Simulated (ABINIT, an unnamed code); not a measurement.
An input for ABINIT 10.8.3.22 (patched build) (AlP (F-43m)):

```
acell 3*1.0 Angstrom
rprim 
  -0.000000000000 2.725500000000 2.725500000000
  2.725500000000 -0.000000000000 2.725500000000
  2.725500000000 2.725500000000 -0.000000000000
ntypat 2
znucl 13 15
natom 2
typat 1 2
xred 
  0.000000000000 0.000000000000 0.000000000000
  0.250000000000 0.250000000000 0.250000000000
pp_dirpath "pseudos"
pseudos "Al.upf, P.upf"
ecut 18
ngkpt 6 6 6
nshiftk 1
shiftk 0.11 0.21 0.31
kptopt 3
chksymbreak 0
iscf -2
irdden 1
istwfk *1
nband 18
nbdbuf 4
tolwfr 1e-09
nstep 60
prtvol 0
indata_prefix "in"
outdata_prefix "out"
tmpdata_prefix "tmp"
```

The database entry behind the starting cell differs from later determinations by our own check (0.1 to 0.3 % short, probably kX units), so it need not match the best structure at ambient conditions.

```sh
abinit run.abi > log
```

**Question.** How long will it take on 1 MPI rank of Arm Neoverse V2, shared host, and how much memory?

It took 45 s; on shared hardware allow 23 s to 91 s. Peak host memory was 0.12 GiB.

[Paths, hosts, dates, memory and timing lines, banners, echoed tables and standing remarks are left out of the program output.]

[Logs are printed without paths, hosts, clocks, repeated set-up lines and the standing remarks that a program may print on its own settings, such as how far it seeks lower states.]

[Runs of the session that timed out or met a known fault of the program may be left out.]

[Hosts, paths, dates, database ids (printed as entryN), source tags and the programs' standing remarks are cut or masked in the printed files.]

[G0W0 gaps are taken among the corrected bands and points alone; a level outside them can change the order at an edge.]

[Where the unnamed code stands beside ABINIT at settings called matched, ABINIT's density can come from a denser mesh and the files from another edition; pairs whose starting gaps differed by over 0.03 eV were left out, so agreement reads better than it is.]
